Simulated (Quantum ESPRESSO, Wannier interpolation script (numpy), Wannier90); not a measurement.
# BeCo: Hall response under strain, part 2 of 2

How sensitive is the Hall response of BeCo to the lattice?

Quantum ESPRESSO and Wannier90; PBE, plane waves, spinors with spin–orbit coupling; Wannier interpolation.

So far. Step 2 (The state with spin–orbit coupling, Quantum ESPRESSO): The largest moment ends at 0.47 μB, far under the largest typed one. Step 7 (SCF on spinors, Quantum ESPRESSO): The largest moment ends at 0.43 μB, far under the largest typed one.

**8. Wannier90**

Level of this step: PBE plane-wave DFT on spinors with spin-orbit coupling, PseudoDojo norm-conserving fully relativistic potentials; Wannier functions (Wannier90).

Wannier90 is run for this member, with up to 200 localisation steps.

w.win

```
num_wann = 26
num_bands = 54
exclude_bands = 1-10
dis_win_max = 68.49
dis_froz_max = 19.22
dis_num_iter = 200
dis_conv_tol = 1e-7
dis_mix_ratio = 0.8
num_iter = 200
conv_tol = 1e-6
conv_window = 4
num_print_cycles = 50
guiding_centres = true
spinors = true
spn_formatted = true
write_u_matrices = true
begin projections
f=0.000000,0.000000,0.000000:s;p
f=0.500000,0.500000,0.500000:s;p;d
end projections
begin unit_cell_cart
ang
 2.55280140 0.00000000 0.00000000
 0.00000000 2.55280140 0.00000000
 0.00000000 0.00000000 2.55280140
end unit_cell_cart
begin atoms_frac
Be 0.00000000 0.00000000 0.00000000
Co 0.50000000 0.50000000 0.50000000
end atoms_frac
mp_grid = 5 5 5
begin kpoints
 0.0000000000 0.0000000000 0.0000000000
 0.0000000000 0.0000000000 0.2000000000
 0.0000000000 0.0000000000 0.4000000000
 ... (the rest of the uniform mesh)
end kpoints
```

The run is started by

```
$ OMP_NUM_THREADS=1 mpirun -n 4 wannier90.x w > wannier90.out
```

The log of the run:

```text
[excerpt: banners, tables of k-points and intermediate centres left out]
                                    SYSTEM
                                    ------
                              Lattice Vectors (Ang)
                    a_1     2.552801   0.000000   0.000000
                    a_2     0.000000   2.552801   0.000000
                    a_3     0.000000   0.000000   2.552801
                   Unit Cell Volume:      16.63608  (Ang^3)
                        Reciprocal-Space Vectors (Ang^-1)
                    b_1     2.461290   0.000000   0.000000
[...]
 All done: wannier90 exiting
```

This step gave:

| Item | Value |
| --- | --- |
| gauge-invariant spread | 13.30 Å² |
| diagonal spread | 0.003068 Å² |
| off-diagonal spread | 3.938 Å² |
| total spread | 17.24 Å² |

**9. Interpolation on dense meshes**

The same sums are made on Wannier90's model.

berry.in

```
seed = w
model = wannier90
reduce_mesh = true
fermi_energy = 16.22393
temperature = 200
threads = 4
electrons = 11
moments = -0.000 0.000 -0.023  -0.000 0.000 0.432
meshes = 40 40 40  80 80 80  125 125 125
outer_window = 6.09 68.49
frozen_window = 6.09 19.22
broadening = 0.2
plane = -0.0 -0.5 -0.5  0 1 0  0 0 1
plane_points = 61
node_window = 0.2
node_mesh = 14
```

The run is started by

```
$ python berry.py berry.in
```

The log of the run:

```text
Wannier interpolation of Berry-phase quantities

 bands 54, functions 26, k-points 125 (5 5 5), neighbours 6
 states in the outer window: 48 to 53; frozen: 12 to 14
 subspace: Omega_I = 13.2984 A^2 [...]; least singular value of the projections 3.00e-01; [...]; share on the trial orbitals 0.9836
 total spread 17.2399 A^2
   n      centre (A)                     spread (A^2)
   1    0.2223    0.2276    0.2342     0.6332
   2   -0.1645   -0.2889    0.2141     0.6350
   3    0.0799    0.0780   -0.3785     0.6333
   4   -0.0959   -0.0445   -0.3808     0.6351
   5   -0.3823    0.0707    0.0681     0.6331
   6    0.3927   -0.0170    0.0355     0.6353
[...]
sums are averaged over 16 operations of the point group (8 with time reversal)
 Fermi level of the model for 11 electrons at 200 K: 16.2036 eV (-20 meV from the typed one)
 model ready after 12 s

 anomalous Hall conductivity at the Fermi level (S/cm)
   mesh            T = 0: yz          zx          xy    |  T: yz          zx          xy       seconds   points summed
   40   40   40          0.0         0.0       253.1  |         0.0         0.0       239.3      21.7     64000
   80   80   80          0.0         0.0       162.6  |         0.0         0.0       205.3      17.2     50625
  125  125  125          0.0         0.0       213.2  |         0.0         0.0       211.7      49.5    147875
 mesh 40 40 40: spin Hall z:xy x:yz y:zx     120.4     239.6     133.1; orbital    1102.6    1085.6    1094.0; Nernst   0.000   0.000  -0.037
 mesh 80 80 80: spin Hall z:xy x:yz y:zx     112.0     228.3     124.0; orbital    1090.8    1078.6    1098.1; Nernst   0.000   0.000   0.020
 mesh 125 125 125: spin Hall z:xy x:yz y:zx     111.6     221.1     114.5; orbital    1087.4    1073.6    1096.0; Nernst   0.000   0.000  -0.148
 largest part removed by the averaging on the shifted mesh 40 40 40 (noise of model and mesh): ahc 3, shc 16, ohc 24

 at the Fermi level, T = 200 K: states below 11.000, density of states 1.720 /eV a cell
 anomalous Nernst conductivity yz zx xy (A/(m K)):     0.000     0.000    -0.148
 plasma energies xx yy zz (eV):    7.081    7.081    7.082
 spin moment of the model (muB):    0.000    0.000    0.393
 orbital moment about the atoms (muB):   0.0000   0.0000   0.0336
 spin Hall conductivity ((hbar/e) S/cm); rows current, columns field
   x         0.0        0.0        0.0
             0.0        0.0      221.1
             0.0     -114.5        0.0
   y         0.0        0.0     -221.1
             0.0        0.0        0.0
           114.5        0.0        0.0
   z         0.0      111.6        0.0
          -111.6        0.0        0.0
             0.0        0.0        0.0
 orbital (atom-centred) Hall conductivity ((hbar/e) S/cm); rows current, columns field
   x         0.0        0.0        0.0
             0.0        0.0     1073.6
             0.0    -1096.0        0.0
   y         0.0        0.0    -1073.6
             0.0        0.0        0.0
          1096.0        0.0        0.0
   z         0.0     1087.4        0.0
         -1087.4        0.0        0.0
             0.0        0.0        0.0
[...]
curvature map on 61 x 61 points: largest |Omega| x y z (A^2)        0.2        3.2       10.9

 touching points of neighbouring bands within 0.2 eV: 1 found (5 s; the search isn't exhaustive)
    k (fractional)              lower band  E-EF (eV)  Chern number
   0.0293  -0.1393  -0.0021       10      -0.065 line or unresolved

 done after 110 s
```

The job ended after 1.8 min (4 threads; peak memory 0.41 GiB; 6.7 min of CPU time).

The model could not be held against a path, so its sums are not taken as properties.

Read from the output:

| Item | Value |
| --- | --- |
| least singular value of the projections | 0.2995 |

**10. Summary of results**

| Quantity | Value |
| --- | --- |
| comparison | none obtained |

**Reading.** Fewer than two runs gave values that stand (unstrained: the model could not be checked on a path, volume strain -0.060: the model could not be checked on a path, axial strain +0.080: the model could not be checked on a path, volume strain +0.030: the model could not be checked on a path and volume strain -0.030: the model could not be checked on a path), so the series gives no comparison.

[Logs and program files are shortened in this print: banners, set-up blocks, solver, clock and traceback lines can be left out without a mark of their own.]

[Logs are printed without paths, hosts, clocks, repeated set-up lines and the standing remarks that a program may print on its own settings, such as how far it seeks lower states.]

[Hosts, paths, dates, database ids (printed as entryN), source tags and the programs' standing remarks are cut or masked in the printed files.]

[Where a cell is said to come from a database of computed structures, the database is the Materials Project.]

[Lattice constants of own cells that a recipe calls measured were typed without a cited source.]

[This study's Quantum ESPRESSO runs used version 7.5.]
